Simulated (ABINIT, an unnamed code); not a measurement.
# A GW chain in ABINIT: NaTaO3 (P4/mbm), part 2 of 3

Aim: the G0W0 gap of NaTaO3 (P4/mbm) on LDA, step by step.

ABINIT 10.8.3; LDA and many-body steps on it, plane waves. Known limits of the many-body steps: not at the basis limit; no spin-orbit coupling; coarse k mesh.

So far. Step 2 (Ground state): The gap is indirect, with the least direct gap 0.15 eV higher.

**3. Bands along the symmetry lines**

Level of this step: DFT, LDA, plane waves, norm-conserving pseudopotentials (ABINIT).

The cheap functional maps the bands first; the places of the edges decide which points the dearer methods must see.

File run.abi:

```
acell 3*1.0 Angstrom
rprim 
  5.550300000000 0.000000000000 0.000000000000
  0.000000000000 5.550300000000 0.000000000000
  0.000000000000 0.000000000000 3.933500000000
ntypat 3
znucl 11 73 8
natom 10
typat 1 1 2 2 3 3 3 3 3 3
xred 
  0.000000000000 0.500000000000 0.500000000000
  0.500000000000 0.000000000000 0.500000000000
  0.000000000000 0.000000000000 0.000000000000
  0.500000000000 0.500000000000 0.000000000000
  0.000000000000 0.000000000000 0.500000000000
  0.500000000000 0.500000000000 0.500000000000
  0.274100000000 0.774100000000 0.000000000000
  0.225900000000 0.274100000000 0.000000000000
  0.725900000000 0.225900000000 0.000000000000
  0.774100000000 0.725900000000 0.000000000000
pp_dirpath "pseudos"
pseudos "Na.upf, Ta.upf, O.upf"
ecut 38
iscf -2
irdden 1
kptopt 0
nkpt 39
kpt 
  0.00000000 0.00000000 0.00000000
  0.00000000 0.12500000 0.00000000
  0.00000000 0.25000000 0.00000000
  0.00000000 0.37500000 0.00000000
  0.00000000 0.50000000 0.00000000
  0.12500000 0.50000000 0.00000000
  0.25000000 0.50000000 0.00000000
  0.37500000 0.50000000 0.00000000
  0.50000000 0.50000000 0.00000000
  0.37500000 0.37500000 0.00000000
  0.25000000 0.25000000 0.00000000
  0.12500000 0.12500000 0.00000000
  0.00000000 0.00000000 0.00000000
  0.00000000 0.00000000 0.12500000
  0.00000000 0.00000000 0.25000000
  0.00000000 0.00000000 0.37500000
  0.00000000 0.00000000 0.50000000
  0.00000000 0.12500000 0.50000000
  0.00000000 0.25000000 0.50000000
  0.00000000 0.37500000 0.50000000
  0.00000000 0.50000000 0.50000000
  0.12500000 0.50000000 0.50000000
  0.25000000 0.50000000 0.50000000
  0.37500000 0.50000000 0.50000000
  0.50000000 0.50000000 0.50000000
  0.37500000 0.37500000 0.50000000
  0.25000000 0.25000000 0.50000000
  0.12500000 0.12500000 0.50000000
  0.00000000 0.00000000 0.50000000
  0.00000000 0.50000000 0.00000000
  0.00000000 0.50000000 0.12500000
  0.00000000 0.50000000 0.25000000
  0.00000000 0.50000000 0.37500000
  0.00000000 0.50000000 0.50000000
  0.50000000 0.50000000 0.00000000
  0.50000000 0.50000000 0.12500000
  0.50000000 0.50000000 0.25000000
  0.50000000 0.50000000 0.37500000
  0.50000000 0.50000000 0.50000000
istwfk *1
nband 47
nbdbuf 2
tolwfr 1e-08
nstep 40
prtwf 0
prtvol 0
indata_prefix "in"
outdata_prefix "out"
tmpdata_prefix "tmp"
```

The run is started by

```bash
$ OMP_NUM_THREADS=1 mpirun -n 4 abinit run.abi > log
```

Numbers of over 12 decimals in the logs are rounded to 6 here.

What it wrote:

```text
.Version 10.8.3 of ABINIT. v10.8.2 released Aug 2026.

 Symmetries : space group P4/m b m (#127); Bravais tP (primitive tetrag.)
[... echo of the input left out ...]
== DATASET  1 ==================================================================
-   mpi_nproc: 4, omp_nthreads: 1 (-1 if OMP is not activated)

--- !DatasetInfo
iteration_state: {dtset: 1, }
dimensions: {natom: 10, nkpt: 39, mband: 47, nsppol: 1, nspinor: 1, nspden: 1, mpw: 9182, }
cutoff_energies: {ecut:  38.0, pawecutdg:  -1.0, }
electrons: {nelect:   8.00000000E+01, charge:   0.00000000E+00, occopt:   1.00000000E+00, tsmear:   1.00000000E-02, }

 Real(R)+Recip(G) space primitive vectors, cartesian coordinates (Bohr,Bohr^-1):
 R(1)= 10.4885469  0.0000000  0.0000000  G(1)=  0.0953421  0.0000000  0.0000000
 R(2)=  0.0000000 10.4885469  0.0000000  G(2)=  0.0000000  0.0953421  0.0000000
 R(3)=  0.0000000  0.0000000  7.4332377  G(3)=  0.0000000  0.0000000  0.1345309
 Unit cell volume ucvol=  8.1772763E+02 bohr^3
 Angles (23,13,12)=  9.00000000E+01  9.00000000E+01  9.00000000E+01 degrees

 getcut: wavevector=  0.0000  0.0000  0.0000  ngfft=  60  60  45
         ecut(hartree)=     38.000   => boxcut(ratio)=   2.06148

--- Pseudopotential description ------------------------------------------------
- Na Generated using ONCVPSP code by D. R. Hamann
- 11.00000   9.00000  180309                  znucl, zion, pspdat
12 -1012 1 -1 1968                            pspcod,pspxc,lmax,lloc,mmax
     nproj     2     2     0     0
  pspatm : epsatm=    9.37365322
         --- l  ekb(1:nproj) -->
             0    2.664741   -0.674314
             1   -6.796556   -2.419774
 pspatm: atomic psp has been read  and splines computed

- Ta Generated using ONCVPSP code by D. R. Hamann
- 73.00000  13.00000  180309                  znucl, zion, pspdat
12 -1012 3 -1 1432                            pspcod,pspxc,lmax,lloc,mmax
     nproj     2     2     2     2
  pspatm : epsatm=   21.65286212
         --- l  ekb(1:nproj) -->
             0   11.831622    1.485322
[...]
pspatm: atomic psp has been read  and splines computed

- O Generated using ONCVPSP code by D. R. Hamann
-  8.00000   6.00000  201201                  znucl, zion, pspdat
12 -1012 2 -1 926                             pspcod,pspxc,lmax,lloc,mmax
     nproj     2     2     1     0
  pspatm : epsatm=    6.27558587
         --- l  ekb(1:nproj) -->
[...]
2   -1.033686
 pspatm: atomic psp has been read  and splines computed

--------------------------------------------------------------------------------

================================================================================
 prteigrs : about to open file out_EIG
 Non-SCF case, kpt    1 (  0.00000  0.00000  0.00000), residuals and eigenvalues=
  4.36E-09  5.44E-09  2.66E-09  2.95E-09  1.77E-09  3.51E-09  2.28E-09  1.79E-09
[...]
iteration_state: {dtset: 1, }
comment   : Summary of ground state results
lattice_vectors:
- [ 10.4885469,   0.0000000,   0.0000000, ]
- [  0.0000000,  10.4885469,   0.0000000, ]
- [  0.0000000,   0.0000000,   7.4332377, ]
lattice_lengths: [  10.48855,   10.48855,    7.43324, ]
lattice_angles: [ 90.000,  90.000,  90.000, ] # degrees, (23, 13, 12)
lattice_volume:   8.1772763E+02
convergence: {deltae:  0.000E+00, res2:  0.000E+00, residm:  9.988E-09, diffor:  0.000E+00, }
etotal    :  -3.21130274E+02
entropy   :   0.00000000E+00
fermie    :   1.47345997E-01
cartesian_stress_tensor: null
pressure_GPa: null
xred      :
- [  0.0000E+00,   5.0000E-01,   5.0000E-01, Na]
- [  5.0000E-01,   0.0000E+00,   5.0000E-01, Na]
- [  0.0000E+00,   0.0000E+00,   0.0000E+00, Ta]
- [  5.0000E-01,   5.0000E-01,   0.0000E+00, Ta]
- [  0.0000E+00,   0.0000E+00,   5.0000E-01,  O]
- [  5.0000E-01,   5.0000E-01,   5.0000E-01,  O]
- [  2.7410E-01,   7.7410E-01,   0.0000E+00,  O]
- [  2.2590E-01,   2.7410E-01,   0.0000E+00,  O]
- [  7.2590E-01,   2.2590E-01,   0.0000E+00,  O]
- [  7.7410E-01,   7.2590E-01,   0.0000E+00,  O]
cartesian_forces: null
force_length_stats: {min: null, max: null, mean: null, }

 Integrated electronic density in atomic spheres:
 ------------------------------------------------
 Atom  Sphere_radius  Integrated_density
[...]
================================================================================

 ----iterations are completed or convergence reached----

 Mean square residual over all n,k,spin=   52.009E-10; max=  99.880E-10
 reduced coordinates (array xred) for   10 atoms
[...]
0.725900000000      0.225900000000      0.000000000000
       0.774100000000      0.725900000000      0.000000000000

 cartesian coordinates (angstrom) at end:
    1      0.000000     2.775150     1.966750
    2      2.775150     0.000000     1.966750
    3      0.000000     0.000000     0.000000
[...]
9      4.028963     1.253813     0.000000
   10      4.296487     4.028963     0.000000
 length scales=  1.889726125908  1.889726125908  1.889726125908 bohr
              =  1.000000000000  1.000000000000  1.000000000000 angstroms
 prteigrs : about to open file out_EIG
 Eigenvalues (hartree) for nkpt=  39  k points:
 kpt#   1, nband= 47, wtk=  1.00000, kpt=  0.0000  0.0000  0.0000 (reduced coord)
[...]
kpt#   2, nband= 47, wtk=  1.00000, kpt=  0.0000  0.1250  0.0000 (reduced coord)
[...]
kpt#   3, nband= 47, wtk=  1.00000, kpt=  0.0000  0.2500  0.0000 (reduced coord)
[...]
kpt#  38, nband= 47, wtk=  1.00000, kpt=  0.5000  0.5000  0.3750 (reduced coord)
[...]
0.32608    0.32608    0.33627    0.33627    0.38038    0.38038    0.45162
 kpt#  39, nband= 47, wtk=  1.00000, kpt=  0.5000  0.5000  0.5000 (reduced coord)
[...]
-0.05860   -0.05860   -0.03600   -0.03600    0.04120    0.04120    0.04391    0.04391
   0.07635    0.07635    0.07749    0.07749    0.08810    0.08810    0.14629    0.14629
   0.33660    0.33660    0.34099    0.34099    0.39256    0.39256    0.45440

== END DATASET(S) ==============================================================
================================================================================

 -outvars: echo values of variables after computation  --------
            nband          47
             nkpt          39
          spgroup         127
 [... the other variables as echoed above ...]

 Calculation completed.
```

This step gave:

```
gap                        : 2.260 eV
k of the valence top       : 0, 0, 0.5
k of the conduction bottom : 0, 0, 0
least direct gap           : 2.415 eV
```

The gap is 2.260 eV, as in the run before at this level.

Electronic bands along the path, in eV, zero at the top of the highest filled band:

```tsv
point	band 37	band 38	band 39	band 40	band 41	band 42	band 43	band 44
Γ	-0.76	-0.74	-0.74	-0.15	2.26	2.26	2.33	4.72
halfway	-1.24	-0.97	-0.97	-0.31	2.73	2.81	3.17	4.78
X	-1.31	-1.31	-0.69	-0.69	3.76	3.76	3.90	3.90
halfway	-1.10	-1.10	-1.08	-1.08	2.84	2.84	4.77	4.77
M	-0.84	-0.84	-0.84	-0.84	2.37	2.37	5.08	5.08
halfway	-1.30	-0.84	-0.84	-0.59	2.32	3.80	3.84	3.87
Γ	-0.76	-0.74	-0.74	-0.15	2.26	2.26	2.33	4.72
halfway	-0.81	-0.59	-0.59	-0.14	2.38	3.82	3.82	5.75
Z	-0.81	-0.12	0.00	0.00	2.43	5.21	5.21	6.32
halfway	-1.00	-0.31	-0.19	-0.10	3.26	5.30	5.39	5.97
R	-0.75	-0.75	-0.45	-0.45	4.70	4.70	5.68	5.68
halfway	-1.25	-1.25	-0.15	-0.15	4.95	4.95	5.39	5.39
A	-1.61	-1.61	-0.03	-0.03	5.15	5.15	5.27	5.27
halfway	-0.62	-0.59	-0.57	-0.01	3.91	5.24	5.69	5.75
Z	-0.81	-0.12	0.00	0.00	2.43	5.21	5.21	6.32
jump to X	-1.31	-1.31	-0.69	-0.69	3.76	3.76	3.90	3.90
halfway	-0.83	-0.83	-0.58	-0.58	4.43	4.43	4.76	4.76
R	-0.75	-0.75	-0.45	-0.45	4.70	4.70	5.68	5.68
jump to M	-0.84	-0.84	-0.84	-0.84	2.37	2.37	5.08	5.08
halfway	-1.41	-1.41	-0.56	-0.56	3.89	3.89	5.12	5.12
A	-1.61	-1.61	-0.03	-0.03	5.15	5.15	5.27	5.27
```

**4. Empty states on the mesh, 2×2×4 mesh, 441 bands**

The sums over transitions need many empty states on a uniform mesh; this step solves for them.

File run.abi:

```
acell 3*1.0 Angstrom
rprim 
  5.550300000000 0.000000000000 0.000000000000
  0.000000000000 5.550300000000 0.000000000000
  0.000000000000 0.000000000000 3.933500000000
ntypat 3
znucl 11 73 8
natom 10
typat 1 1 2 2 3 3 3 3 3 3
xred 
  0.000000000000 0.500000000000 0.500000000000
  0.500000000000 0.000000000000 0.500000000000
  0.000000000000 0.000000000000 0.000000000000
  0.500000000000 0.500000000000 0.000000000000
  0.000000000000 0.000000000000 0.500000000000
  0.500000000000 0.500000000000 0.500000000000
  0.274100000000 0.774100000000 0.000000000000
  0.225900000000 0.274100000000 0.000000000000
  0.725900000000 0.225900000000 0.000000000000
  0.774100000000 0.725900000000 0.000000000000
pp_dirpath "pseudos"
pseudos "Na.upf, Ta.upf, O.upf"
ecut 38
ngkpt 2 2 4
nshiftk 1
shiftk 0 0 0
kptopt 1
chksymbreak 0
iscf -2
irdden 1
istwfk *1
nband 441
nbdbuf 40
tolwfr 1e-09
nstep 60
prtvol 0
indata_prefix "in"
outdata_prefix "out"
tmpdata_prefix "tmp"
```

What it wrote:

```text
.Version 10.8.3 of ABINIT. v10.8.2 released Aug 2026.

 Symmetries : space group P4/m b m (#127); Bravais tP (primitive tetrag.)
[... echo of the input left out ...]
== DATASET  1 ==================================================================
-   mpi_nproc: 4, omp_nthreads: 1 (-1 if OMP is not activated)

--- !DatasetInfo
iteration_state: {dtset: 1, }
dimensions: {natom: 10, nkpt: 9, mband: 441, nsppol: 1, nspinor: 1, nspden: 1, mpw: 9180, }
cutoff_energies: {ecut:  38.0, pawecutdg:  -1.0, }
electrons: {nelect:   8.00000000E+01, charge:   0.00000000E+00, occopt:   1.00000000E+00, tsmear:   1.00000000E-02, }

 Real(R)+Recip(G) space primitive vectors, cartesian coordinates (Bohr,Bohr^-1):
 R(1)= 10.4885469  0.0000000  0.0000000  G(1)=  0.0953421  0.0000000  0.0000000
 R(2)=  0.0000000 10.4885469  0.0000000  G(2)=  0.0000000  0.0953421  0.0000000
 R(3)=  0.0000000  0.0000000  7.4332377  G(3)=  0.0000000  0.0000000  0.1345309
 Unit cell volume ucvol=  8.1772763E+02 bohr^3
 Angles (23,13,12)=  9.00000000E+01  9.00000000E+01  9.00000000E+01 degrees

 getcut: wavevector=  0.0000  0.0000  0.0000  ngfft=  60  60  45
         ecut(hartree)=     38.000   => boxcut(ratio)=   2.06148

--- Pseudopotential description ------------------------------------------------
- Na Generated using ONCVPSP code by D. R. Hamann
- 11.00000   9.00000  180309                  znucl, zion, pspdat
12 -1012 1 -1 1968                            pspcod,pspxc,lmax,lloc,mmax
     nproj     2     2     0     0
  pspatm : epsatm=    9.37365322
         --- l  ekb(1:nproj) -->
             0    2.664741   -0.674314
             1   -6.796556   -2.419774
 pspatm: atomic psp has been read  and splines computed

- Ta Generated using ONCVPSP code by D. R. Hamann
- 73.00000  13.00000  180309                  znucl, zion, pspdat
12 -1012 3 -1 1432                            pspcod,pspxc,lmax,lloc,mmax
     nproj     2     2     2     2
  pspatm : epsatm=   21.65286212
         --- l  ekb(1:nproj) -->
             0   11.831622    1.485322
[...]
pspatm: atomic psp has been read  and splines computed

- O Generated using ONCVPSP code by D. R. Hamann
-  8.00000   6.00000  201201                  znucl, zion, pspdat
12 -1012 2 -1 926                             pspcod,pspxc,lmax,lloc,mmax
     nproj     2     2     1     0
  pspatm : epsatm=    6.27558587
         --- l  ekb(1:nproj) -->
[...]
2   -1.033686
 pspatm: atomic psp has been read  and splines computed

--------------------------------------------------------------------------------

================================================================================
 prteigrs : about to open file out_EIG
 Non-SCF case, kpt    1 (  0.00000  0.00000  0.00000), residuals and eigenvalues=
  1.66E-10  1.22E-10  2.68E-10  3.14E-10  1.97E-10  2.94E-10  2.32E-10  2.60E-10
[...]
1.49E-03
 -2.3266E+00 -2.3265E+00 -1.6599E+00 -1.6598E+00 -1.1013E+00 -1.1013E+00
 -1.0980E+00 -1.0977E+00 -1.0977E+00 -1.0977E+00 -6.5011E-01 -6.5011E-01
 -6.4920E-01 -6.4920E-01 -6.4903E-01 -6.4890E-01 -4.9414E-01 -4.7216E-01
[...]
4.4586E+00  4.4652E+00  4.4747E+00  4.4869E+00  4.4872E+00  4.4955E+00
  4.4998E+00  4.5017E+00  4.5027E+00  4.5035E+00  4.5266E+00  4.5281E+00
[...]
prteigrs : prtvol=0 or 1, do not print more k-points.

--- !ResultsGS
iteration_state: {dtset: 1, }
comment   : Summary of ground state results
lattice_vectors:
- [ 10.4885469,   0.0000000,   0.0000000, ]
- [  0.0000000,  10.4885469,   0.0000000, ]
- [  0.0000000,   0.0000000,   7.4332377, ]
lattice_lengths: [  10.48855,   10.48855,    7.43324, ]
lattice_angles: [ 90.000,  90.000,  90.000, ] # degrees, (23, 13, 12)
lattice_volume:   8.1772763E+02
convergence: {deltae:  0.000E+00, res2:  0.000E+00, residm:  9.999E-10, diffor:  0.000E+00, }
etotal    :  -3.21130274E+02
entropy   :   0.00000000E+00
fermie    :   1.47345997E-01
cartesian_stress_tensor: null
pressure_GPa: null
xred      :
- [  0.0000E+00,   5.0000E-01,   5.0000E-01, Na]
- [  5.0000E-01,   0.0000E+00,   5.0000E-01, Na]
- [  0.0000E+00,   0.0000E+00,   0.0000E+00, Ta]
- [  5.0000E-01,   5.0000E-01,   0.0000E+00, Ta]
- [  0.0000E+00,   0.0000E+00,   5.0000E-01,  O]
- [  5.0000E-01,   5.0000E-01,   5.0000E-01,  O]
- [  2.7410E-01,   7.7410E-01,   0.0000E+00,  O]
- [  2.2590E-01,   2.7410E-01,   0.0000E+00,  O]
- [  7.2590E-01,   2.2590E-01,   0.0000E+00,  O]
- [  7.7410E-01,   7.2590E-01,   0.0000E+00,  O]
cartesian_forces: null
force_length_stats: {min: null, max: null, mean: null, }

 Integrated electronic density in atomic spheres:
 ------------------------------------------------
 Atom  Sphere_radius  Integrated_density
[...]
================================================================================

 ----iterations are completed or convergence reached----

 Mean square residual over all n,k,spin=   36.369E-11; max=  99.990E-11
 reduced coordinates (array xred) for   10 atoms
[...]
0.725900000000      0.225900000000      0.000000000000
       0.774100000000      0.725900000000      0.000000000000

 cartesian coordinates (angstrom) at end:
    1      0.000000     2.775150     1.966750
    2      2.775150     0.000000     1.966750
    3      0.000000     0.000000     0.000000
[...]
9      4.028963     1.253813     0.000000
   10      4.296487     4.028963     0.000000
 length scales=  1.889726125908  1.889726125908  1.889726125908 bohr
              =  1.000000000000  1.000000000000  1.000000000000 angstroms
 prteigrs : about to open file out_EIG
 Eigenvalues (hartree) for nkpt=   9  k points:
 kpt#   1, nband=441, wtk=  0.06250, kpt=  0.0000  0.0000  0.0000 (reduced coord)
[...]
4.45218    4.45856    4.45858    4.46525    4.47468    4.48692    4.48715    4.49555
   4.49984    4.50172    4.50274    4.50346    4.52664    4.52814    4.55091    4.55433
   4.55597
 prteigrs : prtvol=0 or 1, do not print more k-points.

== END DATASET(S) ==============================================================
================================================================================

 -outvars: echo values of variables after computation  --------
            nband         441
             nkpt           9
          spgroup         127
 [... the other variables as echoed above ...]

 Calculation completed.
```

This step gave:

```
gap                                                           : 2.260 eV
k of the valence top                                          : 0, 0, 0.5
k of the conduction bottom                                    : 0, 0, 0
least direct gap                                              : 2.415 eV
k points computed                                             : 9
lowest point of the top converged band, above the valence top : 110.8197 eV
```

On this mesh the gap is 2.260 eV.

**5. Screening, 2×2×4 mesh, 401 bands, screening to 217.7 eV**

The RPA dielectric matrix is built and inverted for each q.

This step: RPA screening on LDA, plane waves, norm-conserving pseudopotentials.

run.abi, as its differences from that of step 4:

```diff
@@ -28,10 +28,11 @@
 chksymbreak 0
-iscf -2
-irdden 1
 istwfk *1
-nband 441
-nbdbuf 40
-tolwfr 1e-09
-nstep 60
-prtvol 0
+occopt 1
+irdwfk 1
+optdriver 3
+nband 401
+ecuteps 8
+inclvkb 2
+awtr 1
+symchi 1
 indata_prefix "in"
```

What it wrote:

```text
.Version 10.8.3 of ABINIT. v10.8.2 released Aug 2026.

 Symmetries : space group P4/m b m (#127); Bravais tP (primitive tetrag.)
[... echo of the input left out ...]
== DATASET  1 ==================================================================
-   mpi_nproc: 4, omp_nthreads: 1 (-1 if OMP is not activated)

--- !DatasetInfo
iteration_state: {dtset: 1, }
dimensions: {natom: 10, nkpt: 9, mband: 401, nsppol: 1, nspinor: 1, nspden: 1, mpw: 9180, }
cutoff_energies: {ecut:  38.0, pawecutdg:  -1.0, }
electrons: {nelect:   8.00000000E+01, charge:   0.00000000E+00, occopt:   1.00000000E+00, tsmear:   1.00000000E-02, }

 SCREENING: Calculation of the susceptibility and dielectric matrices

 Based on a program developped by R.W. Godby, V. Olevano, G. Onida, and L. Reining.
 Incorporated in ABINIT by V. Olevano, G.-M. Rignanese, and M. Torrent.
.Using double precision arithmetic ; gwpc =  8

[... cell and pseudopotentials left out ...]
--------------------------------------------------------------------------------

 ==== K-mesh for the wavefunctions ====
 Number of points in the irreducible wedge :     9
[... list of points left out ...]
 Together with 16 symmetry operations and time-reversal symmetry
 yields    16 points in the full Brillouin Zone.

 ==== Q-mesh for the screening function ====
 Number of points in the irreducible wedge :     9
[... list of points left out ...]
 Together with 16 symmetry operations and time-reversal symmetry
 yields    16 points in the full Brillouin Zone.

 setmesh: FFT mesh size selected  =    48x   48x   36
          total number of points  =        82944

 vcoul_init : cutoff-mode = AUXILIARY_FUNCTION
 q-points for optical limit:   1
     1)      0.000010    0.000020    0.000030

- screening: taking advantage of time-reversal symmetry
- Maximum band index for partially occupied states nbvw = 40
- Remaining bands to be divided among processors   nbcw = 361
- Number of bands treated by each node ~90

 Number of electrons calculated from density =   80.0000; Expected =   80.0000
 average of density, n =  0.097832
 r_s =    1.3463
 omega_plasma =   30.1715 [eV]

 calculating chi0 at frequencies [eV] :
  1    0.000000E+00    0.000000E+00
  2    0.000000E+00    3.017146E+01

--------------------------------------------------------------------------------
  q-point number  1        q = ( 0.000000, 0.000000, 0.000000) [r.l.u.]
--------------------------------------------------------------------------------
[... chi0 elements left out ...]
 For q-point:  0.000010 0.000020 0.000030
  dielectric constant =   5.6414
  dielectric constant without local fields =   5.9647

  Average fulfillment of the sum rule on Im[epsilon] for q-point    1 :     77.95  [%]
[... wings left out ...]
  q-point number  2        q = ( 0.500000, 0.000000, 0.000000) [r.l.u.]
--------------------------------------------------------------------------------
[... chi0 elements left out ...]
  Average fulfillment of the sum rule on Im[epsilon] for q-point    2 :     82.41  [%]

 [... 7 further q-points ...]
```

Numbers from this step:

```yaml
eps_infinity_with_local_fields_on_this_mesh_along_the_program_s_q_direction: 5.641
the_same_without_local_fields: 5.965
plasma_frequency: 30.17 eV
plane_waves_in_the_screening_matrix: 889
```

Local fields lower ε∞ by 5 %. On a Γ-centred mesh this coarse the value itself is usually too large, while a short band sum pulls it down.

(Continued in part 3 of 3.)

[Paths, hosts, dates, memory and timing lines, banners, echoed tables and standing remarks are left out of the program output.]

[Logs are printed without paths, hosts, clocks, repeated set-up lines and the standing remarks that a program may print on its own settings, such as how far it seeks lower states.]

[Runs of the session that timed out or met a known fault of the program may be left out.]

[Hosts, paths, dates, database ids (printed as entryN), source tags and the programs' standing remarks are cut or masked in the printed files.]

[G0W0 gaps are taken among the corrected bands and points alone; a level outside them can change the order at an edge.]

[Where the unnamed code stands beside ABINIT at settings called matched, ABINIT's density can come from a denser mesh and the files from another edition; pairs whose starting gaps differed by over 0.03 eV were left out, so agreement reads better than it is.]
